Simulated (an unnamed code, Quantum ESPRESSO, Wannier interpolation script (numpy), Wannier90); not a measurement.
# Berry curvature and Hall response of MnGa, part 3 of 3

Wanted: a Wannier model of MnGa with spin–orbit coupling, checked against the run, and its Hall response.

Quantum ESPRESSO and Wannier90; PBE, plane waves, spinors with spin–orbit coupling; Wannier interpolation.

So far. Step 2 (SCF on spinors): The run ends ferromagnetic, in the typed pattern. Step 6 (A variant): Wannier90 stops at any keyword that it doesn't know. The line has to be spelt as in its list of keywords or removed.

**10. Sums over the zone**

Level of this step: Wannier interpolation of PBE plane-wave DFT on spinors with spin-orbit coupling, PseudoDojo norm-conserving fully relativistic potentials; rigid bands, intrinsic parts; majority spin along the axis (Wannier interpolation script (numpy)).

Now the model is summed over the zone. Several meshes show the convergence; the finer ones use the symmetry of the state to skip equivalent points.

A script takes Wannier90's subspace and gauge as they are, with no iterations of its own, and reads the exact spin matrices. Pairs of states closer than 0.02 eV are damped in the spin and orbital sums (the key broadening serves the optics alone). Meshes are rounded to multiples of the Wannier mesh, and the results are averaged over the point group, which imposes its zeros and equalities. Vectors are given as (σ_yz, σ_zx, σ_xy). The axis is that of the majority spin, which the programs print as a positive magnetization (up less down electrons); the magnetic moment of electrons points against their spin, so papers that count along it give the other sign.

The input, berry.in:

```
seed = w
model = wannier90
reduce_mesh = true
fermi_energy = 15.91147
temperature = 100
threads = 2
electrons = 10
moments = 0.000 0.000 2.204  -0.000 0.000 -0.088
meshes = 24 24 16  54 54 36  84 84 56
outer_window = 4.42 45.59
frozen_window = 4.42 18.91
broadening = 0.2
plane = -0.0 -0.5 -0.5  0 1 0  0 0 1
plane_points = 61
node_window = 0.2
node_mesh = 14
```

Started as:

```sh
python berry.py berry.in
```

What it wrote:

```text
Wannier interpolation of Berry-phase quantities

 bands 54, functions 26, k-points 144 (6 6 4), neighbours 8
 states in the outer window: 34 to 53; frozen: 13 to 16
 subspace: Omega_I = 22.9833 A^2 [...]; least singular value of the projections 1.54e-01; [...]; share on the trial orbitals 0.9722
 total spread 40.6644 A^2
   n      centre (A)                     spread (A^2)
   1    0.0000    0.0000    0.0000     2.2281
   2    0.0000    0.0000    0.0000     2.3483
   3    0.0000    0.0000    0.0000     2.4692
   4    0.0000    0.0000    0.0000     2.5831
   5    0.0000   -0.1211    0.0000     2.5834
   6    0.0000   -0.1860    0.0000     2.8440
[...]
sums are averaged over 12 operations of the point group (6 with time reversal)
 Fermi level of the model for 10 electrons at 100 K: 15.9314 eV (+20 meV from the typed one)
 model ready after 8 s

 anomalous Hall conductivity at the Fermi level (S/cm)
   mesh            T = 0: yz          zx          xy    |  T: yz          zx          xy       seconds   points summed
   24   24   16          0.0         0.0      -318.8  |         0.0         0.0      -347.1       6.7      9216
   54   54   36          0.0         0.0      -267.9  |         0.0         0.0      -286.3       9.5     13680
   84   84   56          0.0         0.0      -294.5  |         0.0         0.0      -283.7      30.6     46080
 mesh 24 24 16: spin Hall z:xy x:yz y:zx     -26.1       0.6      80.2; orbital    2126.2    1455.0    1975.7; Nernst   0.000   0.000  -0.078
 mesh 54 54 36: spin Hall z:xy x:yz y:zx     -36.5      -2.5      23.9; orbital    2211.4    1427.1    1992.2; Nernst   0.000   0.000   0.164
 mesh 84 84 56: spin Hall z:xy x:yz y:zx     -35.0     -22.8      29.6; orbital    2152.8    1437.5    1974.7; Nernst   0.000   0.000   0.669
 largest part removed by the averaging on the shifted mesh 24 24 16 (noise of model and mesh): ahc 19, shc 54, ohc 48

 at the Fermi level, T = 100 K: states below 9.998, density of states 2.056 /eV a cell
 anomalous Nernst conductivity yz zx xy (A/(m K)):     0.000     0.000     0.669
 plasma energies xx yy zz (eV):    4.472    4.472    5.487
 spin moment of the model (muB):    0.000    0.000    2.113
 orbital moment about the atoms (muB):   0.0000   0.0000   0.0269
 spin Hall conductivity ((hbar/e) S/cm); rows current, columns field
   x         0.0        0.0        0.0
             0.0        0.0      -22.8
             0.0      -29.6        0.0
   y         0.0        0.0       22.8
             0.0        0.0        0.0
            29.6        0.0        0.0
   z         0.0      -35.0        0.0
            35.0        0.0        0.0
             0.0        0.0        0.0
 orbital (atom-centred) Hall conductivity ((hbar/e) S/cm); rows current, columns field
   x         0.0        0.0        0.0
             0.0        0.0     1437.5
             0.0    -1974.7        0.0
   y         0.0        0.0    -1437.5
             0.0        0.0        0.0
          1974.7        0.0        0.0
   z         0.0     2152.8        0.0
         -2152.8        0.0        0.0
             0.0        0.0        0.0
[...]
curvature map on 61 x 61 points: largest |Omega| x y z (A^2)       13.7       68.2       92.8

 touching points of neighbouring bands within 0.2 eV: 17 found (7 s; the search isn't exhaustive)
    k (fractional)              lower band  E-EF (eV)  Chern number
  -0.2814  -0.2793   0.1380       10       0.143 line or unresolved
  -0.2814  -0.4393   0.1380       10       0.143 line or unresolved
  -0.4428  -0.2786   0.1428       10       0.145 line or unresolved
  -0.2814  -0.2793  -0.1380       10       0.143 line or unresolved
   0.2442  -0.4885  -0.2811       10      -0.004 line or unresolved
  -0.4884   0.2442  -0.2816       10      -0.006 line or unresolved
   0.2442   0.2443  -0.2811       10      -0.004 line or unresolved
  -0.2814  -0.4393  -0.1380       10       0.143 line or unresolved
   0.2442  -0.4885   0.2811       10      -0.004 line or unresolved
  -0.4428  -0.2786  -0.1428       10       0.145 line or unresolved
   0.1993   0.1993   0.4811       10       0.157       -1
  -0.4884   0.2442   0.2816       10      -0.006 line or unresolved
   0.0031   0.3613  -0.2804       10      -0.142 line or unresolved
   0.3613   0.0031  -0.2804       10      -0.142 line or unresolved
   0.2442   0.2443   0.2811       10      -0.004 line or unresolved
  -0.3644   0.3613  -0.2804       10      -0.142 line or unresolved
   0.3613  -0.3644  -0.2804       10      -0.142 line or unresolved

 done after 65 s
```

Wall time 66 s (2 threads of Arm Neoverse V1, shared host); peak memory 0.38 GiB; 2 min of CPU time.

The model follows the run's bands within 1.5 eV of the Fermi energy to 12 meV r.m.s. and 103 meV at worst, inside the 50 and 400 meV that were set as limits.

On the meshes from coarse to fine the Hall conductivity along the spin axis at 100 K reads -347, -286 and -284 S/cm. The last step changes it by under 1 %.

On the meshes from coarse to fine the spin Hall component z:xy at 100 K reads -26, -36 and -35 (hbar/e) S/cm. The last step changes it by about 4 %.

T = 100 K, mesh [84, 84, 56]. The anomalous Hall conductivity, xy by shift of the Fermi energy, zero at the neutral filling:

| shift of the Fermi energy (eV) | anomalous Hall conductivity, xy (S/cm) |
| --- | --- |
| -1.50 | 776 |
| -1.35 | 396 |
| -1.20 | 6.2 |
| -1.05 | -164 |
| -0.95 | -172 |
| -0.80 | -474 |
| -0.65 | -148 |
| -0.50 | -242 |
| -0.35 | -185 |
| -0.20 | -202 |
| -0.05 | -240 |
| 0.00 | -284 |
| 0.05 | -392 |
| 0.20 | -295 |
| 0.35 | -678 |
| 0.50 | -1164 |
| 0.65 | -537 |
| 0.80 | -203 |
| 0.95 | -182 |
| 1.05 | -200 |
| 1.20 | -269 |
| 1.35 | -272 |
| 1.50 | -227 |

T = 100 K, mesh [84, 84, 56]. Spin Hall conductivity, z:xy against shift of the Fermi energy, zero at the neutral filling:

| shift of the Fermi energy (eV) | spin Hall conductivity, z:xy ((hbar/e) S/cm) |
| --- | --- |
| -1.50 | -549 |
| -1.40 | -311 |
| -1.30 | -224 |
| -1.20 | -142 |
| -1.10 | -147 |
| -1.00 | -76 |
| -0.90 | 51.5 |
| -0.80 | 141 |
| -0.65 | -36.8 |
| -0.55 | -31.6 |
| -0.45 | -16 |
| -0.35 | -59 |
| -0.25 | -36.3 |
| -0.15 | -36.8 |
| -0.05 | -42.5 |
| 0.00 | -35 |
| 0.05 | -21.1 |
| 0.15 | -50.7 |
| 0.25 | -54.7 |
| 0.35 | -62.1 |
| 0.45 | -325 |
| 0.55 | -128 |
| 0.65 | -10.7 |
| 0.80 | -7.3 |
| 0.90 | -15.7 |
| 1.00 | -5 |
| 1.10 | 0.7 |
| 1.20 | 27.8 |
| 1.30 | 25.7 |
| 1.40 | -9.6 |
| 1.50 | -35.6 |

Sign(Ω) log10(1 + |Ω|/Å²), Ω along z of the filled states over k along [0.0, 1.0, 0.0] and k along [0.0, 0.0, 1.0].

Ten even steps from '_' (-0.53) to '@' (0.76), each cell a mean:
```
__..--================================================--..__
..::--================================================--::..
::::--==========++========================++==========--::::
--------========++========================++========--------
----::::========++++====================++++========::::----
------****======++++====================++++======****------
==----==++++++++++++====================++++++++++++==----==
====--========++****++================++****++========--====
==============++++@@@@================@@@@++++==============
================++**%%++============++%%**++================
================++****++============++****++================
================++****++============++****++================
================++**%%++============++%%**++================
==============++++@@@@================@@@@++++==============
====--========++****++================++****++========--====
==----==++++++++++++====================++++++++++++==----==
------****======++++====================++++======****------
----::::========++++====================++++========::::----
--------========++========================++========--------
::::--==========++========================++==========--::::
..::--================================================--::..
__..--================================================--..__
```
Columns: k along [0.0, 1.0, 0.0] from -0.5 to 0.5; rows upwards: k along [0.0, 0.0, 1.0] from -0.5 to 0.5.

Touching points found near the Fermi energy:

| k1 | k2 | k3 | lower band of the model | E - EF (eV) | Chern number (0: line or unresolved) |
| --- | --- | --- | --- | --- | --- |
| -0.2814 | -0.2793 | 0.138 | 10 | 0.143 | 0 |
| -0.2814 | -0.4393 | 0.138 | 10 | 0.143 | 0 |
| -0.4428 | -0.2786 | 0.1428 | 10 | 0.145 | 0 |
| -0.2814 | -0.2793 | -0.138 | 10 | 0.143 | 0 |
| 0.2442 | -0.4885 | -0.2811 | 10 | -0.004 | 0 |
| -0.4884 | 0.2442 | -0.2816 | 10 | -0.006 | 0 |
| 0.2442 | 0.2443 | -0.2811 | 10 | -0.004 | 0 |
| -0.2814 | -0.4393 | -0.138 | 10 | 0.143 | 0 |
| 0.2442 | -0.4885 | 0.2811 | 10 | -0.004 | 0 |
| -0.4428 | -0.2786 | -0.1428 | 10 | 0.145 | 0 |
| 0.1993 | 0.1993 | 0.4811 | 10 | 0.157 | -1 |
| -0.4884 | 0.2442 | 0.2816 | 10 | -0.006 | 0 |
| 0.0031 | 0.3613 | -0.2804 | 10 | -0.142 | 0 |
| 0.3613 | 0.0031 | -0.2804 | 10 | -0.142 | 0 |
| 0.2442 | 0.2443 | 0.2811 | 10 | -0.004 | 0 |
| -0.3644 | 0.3613 | -0.2804 | 10 | -0.142 | 0 |
| 0.3613 | -0.3644 | -0.2804 | 10 | -0.142 | 0 |

Lorentzian half width 0.2 eV; sound only where both levels lie in the frozen window. Table of interband conductivity by photon energy:

| photon energy (eV) | Re xx = Re yy (S/cm) | Re zz (S/cm) | Re xy (S/cm) | Im xy (S/cm) |
| --- | --- | --- | --- | --- |
| 0.0000 | 1732 | 2501 | -133 | 0 |
| 0.2500 | 1682 | 3019 | -110 | -29 |
| 0.5000 | 2072 | 3947 | -98 | -33 |
| 0.7500 | 2570 | 4255 | -102 | -35 |
| 1.0000 | 3183 | 4140 | -107 | -65 |
| 1.2500 | 3589 | 3822 | -77 | -89 |
| 1.5000 | 3852 | 3782 | -51 | -86 |
| 1.7500 | 4003 | 3971 | -36 | -82 |
| 2.0000 | 4151 | 4221 | -23 | -73 |
| 2.2500 | 4367 | 4467 | -23 | -63 |
| 2.5000 | 4791 | 4827 | -26 | -63 |
| 2.7500 | 5538 | 5886 | -28 | -66 |
| 3.0000 | 6057 | 6904 | -30 | -83 |
| 3.2500 | 6161 | 6860 | -10 | -100 |
| 3.5000 | 6688 | 6792 | 20 | -103 |
| 3.7500 | 7611 | 6996 | 43 | -98 |
| 4.0000 | 7891 | 6683 | 72 | -70 |
| 4.2500 | 8693 | 6147 | 71 | -47 |
| 4.5000 | 10149 | 5833 | 89 | -24 |
| 4.7500 | 11685 | 5877 | 71 | 22 |
| 5.0000 | 12699 | 5925 | 32 | 23 |
| 5.2500 | 12204 | 5609 | 17 | 22 |
| 5.5000 | 10508 | 5516 | 1 | 10 |
| 5.7500 | 8590 | 5541 | 2 | -3 |
| 6.0000 | 7309 | 6107 | 3 | -8 |

**11. Spin Hall conductivity by postw90**

postw90 gives one component by its own formula, as a check of size and sign.

The input, w.win:

```
(the same file with)
berry = true
berry_task = shc
shc_method = qiao
berry_kmesh = 18 18 12
shc_alpha = 1
shc_beta = 2
shc_gamma = 3
kubo_adpt_smr = false
kubo_smr_fixed_en_width = 0.1
fermi_energy_min = 14.9115
fermi_energy_max = 16.9115
fermi_energy_step = 0.1
```

Started as:

```sh
OMP_NUM_THREADS=1 mpirun -n 2 postw90.x w > shc.out
```

What it wrote:

```text
[excerpt: banners, tables of k-points and intermediate centres left out]
                                    SYSTEM
                                    ------
                              Lattice Vectors (Ang)
                    a_1     2.747404   0.000000   0.000000
                    a_2    -1.373702   2.379322   0.000000
                    a_3     0.000000   0.000000   4.118838
                   Unit Cell Volume:      26.92468  (Ang^3)
                        Reciprocal-Space Vectors (Ang^-1)
                    b_1     2.286953   1.320373  -0.000000
                    b_2     0.000000   2.640746   0.000000
                    b_3     0.000000  -0.000000   1.525475
 *----------------------------------------------------------------------------*
 |   Site       Fractional Coordinate          Cartesian Coordinate (Ang)     |
 +----------------------------------------------------------------------------+
 | mn   1   0.00000   0.00000   0.00000   |    0.00000   0.00000   0.00000    |
 | ga   1   0.33333   0.66667   0.50000   |   -0.00000   1.58621   2.05942    |
 *----------------------------------------------------------------------------*
 *-------------------------------- POSTW90 -----------------------------------*
 |  Number of Wannier Functions               :                26             |
 |  Number of electrons per state             :                 1             |
 |  Scissor shift applied to conduction bands :             0.000             |
 |  Number of valence bands                   :       not defined             |
 |  Fermi energy     :      21 steps from   14.912 to   16.912 eV             |
 |  Output verbosity (1=low, 5=high)          :                 1             |
 |  Timing Level (1=low, 5=high)              :                 1             |
[... cut ...]
 +----------------------------------------------------------------------------+
 | Completeness relation is fully satisfied [Eq. (B1), PRB 56, 12847 (1997)]  |
 +----------------------------------------------------------------------------+
 |                  b_k Vectors (Ang^-1) and Weights (Ang^2)                  |
 |                  ----------------------------------------                  |
 |            No.         b_k(x)      b_k(y)      b_k(z)        w_b           |
 |            ---        --------------------------------     --------        |
 +----------------------------------------------------------------------------+
 |                           b_k Directions (Ang^-1)                          |
 |                           -----------------------                          |
 |            No.           x           y           z                         |
 |            ---        --------------------------------                     |
 +----------------------------------------------------------------------------+
 Reading restart information from file w.chk :
 written on   at 20:11:47 ... done
 Reading overlaps from w.mmn in get_AA_R
 Reading spin matrices from w.spn in get_SS_R : Created
 Reading spin matrices from w.spn in get_SHC_R : Created
 Reading overlaps from w.mmn in get_SHC_R
 Properties calculated in module  b e r r y
   * Spin Hall Conductivity
     Qiao's SHC (Phys.Rev.B 98.214402)
     Fermi energy scan
 Calculation started
   k-points       wall      diff
 Interpolation grid: 18 18 12
 Using fixed smearing
       fixed smearing width    0.100 eV
 Output data files related to Spin Hall conductivity:
   * w-shc-fermiscan.dat
 All done: postw90 exiting
```

T = 0 K, mesh [18, 18, 12]. The spin Hall conductivity, z:xy by shift of the Fermi energy, zero at the Fermi energy typed for the model:

| shift of the Fermi energy (eV) | spin Hall conductivity, z:xy ((hbar/e) S/cm) |
| --- | --- |
| -1.000 | -65.3 |
| -0.900 | -18.6 |
| -0.800 | 66.2 |
| -0.700 | 46.3 |
| -0.600 | -79.2 |
| -0.500 | -8.8 |
| -0.400 | -13.6 |
| -0.300 | -91.4 |
| -0.200 | -30.8 |
| -0.100 | -50.5 |
| 0.000 | -38.2 |
| 0.100 | -36.2 |
| 0.200 | -27.3 |
| 0.300 | 15.6 |
| 0.400 | 349 |
| 0.500 | -321 |
| 0.600 | -133 |
| 0.700 | 170 |
| 0.800 | -43.5 |
| 0.900 | 154 |
| 1.000 | -159 |

The scan is centred on the Fermi energy typed for the model. At zero temperature and on this coarse mesh it is a rough check: at zero shift it gives -38.2, and the dense sum at 100 K gave -35 for this component. The two also damp close pairs of states differently (0.1 and 0.02 eV), which matters where spin–orbit splittings are that small.

**12. Size in conductance quanta**

The volume an atom is 13.46 Å³, and its cube root, d = 2.38 Å, serves as a length scale. One conductance quantum over that length gives (e²/h)/d = 3.874×10⁻⁵ S / 2.38×10⁻⁸ cm = 1628 S/cm. The computed -284 S/cm is -0.17 of that. For a sample with a resistivity of 50 μΩ cm (σ = 2×10⁴ S/cm, a value assumed for the example) the Hall angle would be -284/20000 = -1.4 %.

**13. What came out**

- state: ferromagnetic
- anomalous Hall conductivity at 100 K (yz, zx, xy): 0, 0, -284 S/cm
- anomalous Nernst conductivity at 100 K: 0, 0, 0.67 A/(m K), in doubt
- spin Hall conductivity z:xy (spin:current,field) at 100 K: -35 (hbar/e) S/cm
- Wannier functions: 26, miss along the path 12 meV r.m.s. near the Fermi energy

What this shows: At 100 K the intrinsic Hall conductivity along the spin axis is -284 S/cm. The spin Hall conductivity z:xy is -35 (hbar/e) S/cm (in doubt, see below). In doubt: the Nernst value (not converged in the mesh) and the spin Hall value (on the coarsest mesh the averaging over the point group removed a part that isn't small against it). A shift of the Fermi energy by ±0.1 eV moves the largest component between -557 and -240 S/cm, so doping, disorder or another functional can change it much. The curvature on the map reaches about 93 Å². The search found 1 touching points with a Chern number within 0.2 eV of the Fermi energy; their charges sum to -1, so the list is not whole. In the results only the spin Hall component with the spin along the moments is given; where spin–orbit splittings are small, it also hangs on the damping of close pairs (0.02 eV here). Only the intrinsic part is computed; wherever there are carriers, scattering adds side-jump and skew parts of either sign. The typed magnetic state was kept; it was not shown to be the lowest, and a real sample may order otherwise. The cell comes from a database of computed structures and need not be a phase that has been made.

[Logs and program files are shortened in this print: banners, set-up blocks, solver, clock and traceback lines can be left out without a mark of their own.]

[Logs are printed without paths, hosts, clocks, repeated set-up lines and the standing remarks that a program may print on its own settings, such as how far it seeks lower states.]

[Hosts, paths, dates, database ids (printed as entryN), source tags and the programs' standing remarks are cut or masked in the printed files.]

[Where a cell is said to come from a database of computed structures, the database is the Materials Project.]

[Lattice constants of own cells that a recipe calls measured were typed without a cited source.]

[This study's Quantum ESPRESSO runs used version 7.5.]
